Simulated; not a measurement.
## BiSb (model structure): second-harmonic generation and kin

How strongly does BiSb (model structure) double the frequency of light? The structure is a model built here, which may or may not match a known phase.

Calculated with an electronic-structure code; DFT, PBE, plane-wave PAW, default files, scalar-relativistic, independent-particle optical response without local fields.

### Step 1. The starting structure

The cell holds 2 atoms: 1 Bi and 1 Sb. Cell: a = 4.477 Å, b = 4.477 Å, c = 26.866 Å, α = 90.0°, β = 90.0°, γ = 60.0°. All As replaced by Bi in a single layer of SbAs. Vacuum lies along c. The height across the vacuum is the one that the program set for its solve, not the one typed.

### Step 2. Relaxation

Spectra hang on bond lengths, so the cell is first brought to its minimum.

This step: DFT, PBE, plane-wave PAW, default files, scalar-relativistic, relaxation.

Input file input.yaml:

```yaml
crystal:
  lattice:
    - [4.47669831, 0.0, 0.0]
    - [2.23834915, 3.87693447, 0.0]
    - [0.0, 0.0, 17.39222307]
  atoms:
    - { symbol: Bi, position: [0.0, 0.0, 0.45592673] }
    - { symbol: Sb, position: [0.66666667, 0.66666667, 0.54407327] }
  periodic: [true, true, false]
kpoints:
  mp_grid: { grid: [7, 7, 1] }
scf:
  occupations: { method: fermi_dirac, width: 0.05 }
hamiltonian:
  xc: pbe
  pseudopotentials: { kind: paw }
output:
  forces: true
  stress: true
relax:
  f_tol: 0.02
  max_steps: 50
  cell: {}
```

Run with:

```bash
> dft run input.yaml --threads 4 --pin off --max-ram 8192MiB --backend cpu --events-out ev --progress --plain --runs-dir out
```

Numbers of over 12 decimals in the logs are rounded to 6 here.

What it wrote:

```text
[...]
F+E_penalty+E_count = -18880.82533903 eV   max|allowed force component| = 3.785e-3 eV/Å   (the final SCF, on the basis selected at the relaxed cell)
  cell:  # Å, volume = 418.9701 Å³
    - [4.243495, 2.7363724615311758e-9, 0]
    - [2.121747, 3.674974, 0]
    - [0, 0, 26.866129]
  atoms:
    - { symbol: Bi, position: [5.08852218241229e-17, 5.551115102446268e-17, 0.292494] }
    - { symbol: Sb, position: [0.666667, 0.666667, 0.354873] }
[key lines of the parts left out:]
SCF converged after 8 iterations
Free energy (F): -18880.825339 eV
Fermi energy:    -4.012452 eV
P = ½ c Tr σ = 0.0004 N/m
```

Run time: 11 s. Hardware: 4 threads of Intel Xeon Platinum 8488C (Sapphire Rapids), shared host; peak memory 0.73 GiB.

With the open boundary the program solves in a cell lengthened to 26.9 Å along the normal; volumes below are of that cell.

The steps of the relaxation:

```csv
step,energy less that of the first step (eV),largest force component (eV/Å),volume (Å³)
1,0.0000,0.4085,466.28
2,-0.0054,1.0341,440.10
3,-0.0787,0.2266,440.99
4,-0.0982,0.0335,430.02
5,-0.1042,0.0395,419.23
6,-0.1043,0.0035,418.97
7*,-0.1029,0.0038,418.97
```

Relaxation steps marked * repeat the geometry before them on a plane-wave basis chosen anew for their cell, so energy and pressure can jump there.

Forces are held to the 6 operations that the run works with; a distortion that breaks them can't arise in this run.

| cell as run | before | after | change |
| --- | --- | --- | --- |
| a (Å) | 4.477 | 4.243 | -5.2 % |
| b (Å) | 4.477 | 4.243 | -5.2 % |

The atoms that moved most (Å, along periodic axes as changes of fractional coordinates times the final cell, across vacuum about the mean position):

```
atom     dx     dy      dz  length
 Bi1  0.000  0.000  -0.071   0.071
 Sb2  0.000  0.000   0.071   0.071
```

The relaxed structure:

```xyz
2
Lattice="4.2435 0.0000 0.0000 2.1217 3.6750 0.0000 0.0000 0.0000 26.8661" Properties=species:S:1:pos:R:3
Bi    0.0000    0.0000    7.8582
Sb    4.2435    2.4500    9.5341
```

The relaxation ends with a largest force component of 0.0038 eV/Å.

### Step 3. Ground state and bands

First the ground state: is it a metal or has it a gap?

This step: DFT, PBE, plane-wave PAW, default files, scalar-relativistic, ground state.

Input file input.yaml:

```yaml
crystal:
  lattice:
    - [4.2434945339, 2.7e-09, 0.0]
    - [2.1217472646, 3.6749740685, 0.0]
    - [0.0, 0.0, 26.8661285731]
  atoms:
    - { symbol: Bi, position: [0.0, 0.0, 0.2924935331] }
    - { symbol: Sb, position: [0.6666666667, 0.6666666667, 0.3548726485] }
  periodic: [true, true, false]
kpoints:
  mp_grid: { grid: [7, 7, 1] }
  band_path:
    path:
      - [0.0, 0.0, 0.0]
      - [0.0, -0.5, 0.0]
      - [0.33333333, -0.33333333, 0.0]
      - [0.0, 0.0, 0.0]
    npoints: 20
scf:
  occupations: { method: fermi_dirac, width: 0.05 }
  n_extra_bands: 6
hamiltonian:
  xc: pbe
  pseudopotentials: { kind: paw }
output:
  forces: true
  stress: true
  populations: true
  write_bands: true
  write_density: true
  write_potential: true
  elf: true
  volumetric_format: npy
```

What it wrote:

```text
[...]
Crystal: 2 atoms, lattice volume = 418.970 Å³
Basis set: ecut = 420 eV, 8159 PW (Γ), exchange–correlation on 60×60×360 points (8 copies of the dense FFT grid, shifted against one another)
Bands: 21, of which v1, the nominal top of the filled ones, is band 15 counted from 1 (14 counted from 0)
[...]
k-points: 8 of 49 (time reversal used)
[...]
SCF 1 converged in 8 iterations: F = -18880.825339 eV  dr2 = 5.33e-9
[...]
SCF converged after 8 iterations
Free energy (F): -18880.825339 eV
[...]
Fermi energy:    -4.012362 eV
[...]
```

The job ended after 5.8 s (4 threads; peak memory 0.81 GiB).

Read-outs, printed or worked out from the files:

- free energy: -18880.8253 eV
- Fermi energy: -4.012 eV
- gap by band count: 0.9780 eV
- electrons: 30
- symmetry operations: 6
- gap on the path: 0.9780 eV
- least direct gap on the path: 0.9780 eV

There is a gap, 0.98 eV on the path.

### Step 4. Spectrum

The spectrum is a sum over vertical transitions between filled and empty bands at the fixed density, so many empty bands are needed.

This step: DFT, PBE, plane-wave PAW, default files, scalar-relativistic, independent-particle optical response without local fields.

input.yaml, the sections that differ from step 3:

```yaml
kpoints:
  mp_grid: { grid: [7, 7, 1] }
scf:
  occupations: { method: fixed }
output:
  optics:
    e_range: [0, 10]
    de: 0.05
    sigma: 0.15
    nscf_kmesh: { grid: [15, 15, 1] }
    bands: { spectra_wanted_up_to: 10 }
# crystal, hamiltonian: as in step 3
```

What it wrote:

```text
[...]
Crystal: 2 atoms, lattice volume = 418.970 Å³
Basis set: ecut = 420 eV, 8159 PW (Γ)
Bands: 19, of which v1, the nominal top of the filled ones, is band 15 counted from 1 (14 counted from 0)
Symmetry: 6 space group operations
[...]
k-points: 8 of 49 (time reversal used)
[...]
SCF iter   1: F=—  HF=-18880.825176 eV  |F-HF|=—  |Δ(HF+E_count)|=         —  Δρ=7.00e-4  dr2=2.44e-2  ethr=1.77e-3  ⟨swp⟩=7.1  Hψ=818  notcnv=0  defer=14
[...]
SCF iter  11: F=-18880.825346 eV  HF=-18880.825346 eV  |F-HF|=4.37e-11  |Δ(HF+E_count)|=  1.09e-11  Δρ=1.07e-8  dr2=6.99e-13  ethr=1.00e-12  ⟨swp⟩=16.9  Hψ=913  notcnv=0
SCF 1 converged in 11 iterations: F = -18880.825346 eV  dr2 = 6.99e-13
[...]
NSCF: frozen V_eff on 27 k-points
[...]
output.optics: what the bands over the 55 summed would add to eps1, eps2 and the energy-loss function is held between a lower and an upper bound (7 Lanczos steps). eps1, eps2 and their loss function (loss_summed_bands) are given on every row as the summed bands alone make them. Along an axis, on a row where the two bounds hold the loss function to about 1 % of the greater of itself and 0.5 % of |1/eps|, its cell (loss_completed) is given, with the completed eps1 and eps2 that it is formed of (a cell that is left empty reads nan in the table and null in the record). The two bounds hold it so along every axis on all 201 rows up to 10.000 eV. [rest of the remark cut]
SCF converged after 11 iterations
Free energy (F): -18880.825346 eV
[...]
Internal energy: -18880.825346 eV  (E = F + TS)
E sigma→0 (E₀):  -18880.825346 eV
Fermi energy:    -4.512148 eV
[...]
--- Band table (eV; the first three rows and the last of 8) ---
  k-point 0: bands = [... 11 lower, -11.6596, -5.1414, -4.5121, -4.5121, -3.5341, -1.8283, -1.8283, -0.6341]
  k-point 1: bands = [... 11 lower, -11.7055, -5.9567, -5.0897, -4.9095, -2.9008, -1.8272 (-1.8272°), -1.4843, -0.3653]
  k-point 2: bands = [... 11 lower, -11.9995, -7.1834, -5.5398, -5.2826, -3.3846, -1.4314, -1.1483, 0.1438]
  k-point 7: bands = [... 11 lower, -12.7961, -7.6408, -6.7172, -5.9872, -2.8373, -1.5699, -1.0172, 1.7353]
  ° read free of the cell's end (the report's vacuum.weakly_bound_levels)
```

Elapsed: 33 s, on 4 threads; peak memory 1.6 GiB; 2.1 min of CPU time.

In the SCF lines HF is the Harris–Foulkes energy and dr2 the Hartree energy of the density residual, in eV; the loop may stop once dr2 is under the threshold and the program's other checks hold. Hψ counts applications of the Hamiltonian.

Numbers from this step:

```
static polarisability along x                         : 7.322 Å
onset (0.5 % absorbance, or the direct gap if higher) : 0.9780 eV
strongest absorbance peak                             : 3.180 eV
peak absorbance                                       : 19.06 %
least direct gap on the mesh                          : 0.9780 eV
bands summed                                          : 55
spectra valid up to                                   : 15.40 eV
program's estimate of the k-sum error in Im epsilon   : 0.06 %
electrons in the f-sum                                : 13.85
```

The absorbance of the free sheet, E ∥ x or y has structure finer than the step of the table below, so its rows give means over 0.5 eV, whole bins alone (the curve runs from 0 to 10 eV). Peaks (eV: height): 2.10: 17.2, 3.20: 19.0, 6.55: 5.78.

Table of absorbance of the free sheet, E ∥ x or y by photon energy; means over each step:

```
photon energy (eV)  absorbance of the free sheet, E ∥ x or y (%)
               0.5                                       0.00283
               1.0                                          1.43
               1.5                                          2.90
               2.0                                          13.0
               2.5                                          13.0
               3.0                                          16.0
               3.5                                          12.8
               4.0                                          11.7
               4.5                                          9.27
               5.0                                          5.49
               5.5                                          3.13
               6.0                                          2.31
               6.5                                          4.76
               7.0                                          4.98
               7.5                                          2.98
               8.0                                          3.18
               8.5                                          3.62
               9.0                                          3.39
               9.5                                          2.19
```

### Step 5. Second-order susceptibility

Perturbation theory gives the static χ(2) as a third derivative of the energy, with local fields and without empty bands; it vanishes with a centre of inversion.

This step: DFT, PBE, plane-wave PAW, default files, scalar-relativistic, static second-order response by perturbation theory.

input.yaml, the sections that differ from step 4:

```yaml
dielectric:
  raman: true
# crystal, kpoints, scf, hamiltonian: as in step 4
# output: removed
```

What it wrote:

```text
[...]
Crystal: 2 atoms, lattice volume = 418.970 Å³
Basis set: ecut = 420 eV, 8159 PW (Γ), exchange–correlation on 60×60×360 points (8 copies of the dense FFT grid, shifted against one another)
Bands: 19, of which v1, the nominal top of the filled ones, is band 15 counted from 1 (14 counted from 0)
[...]
k-points: 16 of 49 (irreducible under 2 space group operations, time reversal used)
[...]
SCF 1 converged in 10 iterations: F = -18880.825339 eV  dr2 = 8.69e-12
[...]
DFPT response loops at Γ: preconditioner auto → none (the input reference at scf.mixing.eps_inf says where Resta's filter doesn't serve); β = 0.50; Broyden in place of MSR1
[...]
Bands: 16, of which v1, the nominal top of the filled ones, is band 15 counted from 1 (14 counted from 0)
k-points: 105
[...]
SCF 1 converged in 7 iterations: F = -18880.832021 eV  dr2 = 5.44e-11
[...]
SCF converged after 10 iterations
Free energy (F): -18880.825339 eV
[...]
Fermi energy:    -4.512196 eV
[...]
ε∞ (high-frequency dielectric tensor):
[...]
α∞ (the layer's polarisability for a field applied outside it; Å, Gaussian; ε∞ is over the cell's 26.866 Å):
[...]
solved inside a basis spanned on kpoints, on 14×14×2 k-points transformed towards the longest dipole: ε∞ is read to err by 1.4e-2, Z* by 1.7e-2 e (field_mesh: kpoints solves on kpoints); Z* is corrected for what the basis lacks
[...]
```

Wall time 5.5 min (4 threads); peak memory 2.3 GiB; 20 min of CPU time.

Read-outs, printed or worked out from the files:

- largest chi(2) component at low energy: 198.2 nm pm/V

Static second-order susceptibility; symmetry ties some of these components together, cell value times cell height. Chi2, by row:

| component | χ(2) (nm·pm/V) |
| --- | --- |
| xxy | -198.2 |
| xxz | 17.36 |
| yyy | 198.2 |
| yyz | 17.36 |

### Step 6. Outcome

```json
{"gap on the path": "0.978 eV", "least direct gap on the path": "0.978 eV", "static polarisability along x": "7.32 Å", "onset (0.5 % absorbance, or the direct gap if higher)": "0.978 eV", "strongest absorbance peak": "3.18 eV", "peak absorbance": "19.1 %", "largest chi(2) component at low energy (second-order susceptibility)": "198 nm pm/V"}
```

The largest component at low energy is 198 nm pm/V. In the base spectrum excitons and phonon-assisted transitions are missing, and so are local fields; PBE gaps are as a rule too small, which pulls the onset down and the polarisability up, while the missing spin-orbit coupling works the other way with such heavy atoms. In the base run ε includes the program's bounded estimate of what the bands above those summed add. Spin-orbit coupling is left out although heavy atoms are present. In the base run the cell is 26.9 Å high, and the in-plane polarisability is (ε − 1) times that height over 4π; a run in another cell uses its own height.

[Logs are printed without paths, hosts, clocks, repeated set-up lines and the standing remarks that a program may print on its own settings, such as how far it seeks lower states.]

[Hosts, paths, dates, database ids (printed as entryN), source tags and the programs' standing remarks are cut or masked in the printed files.]
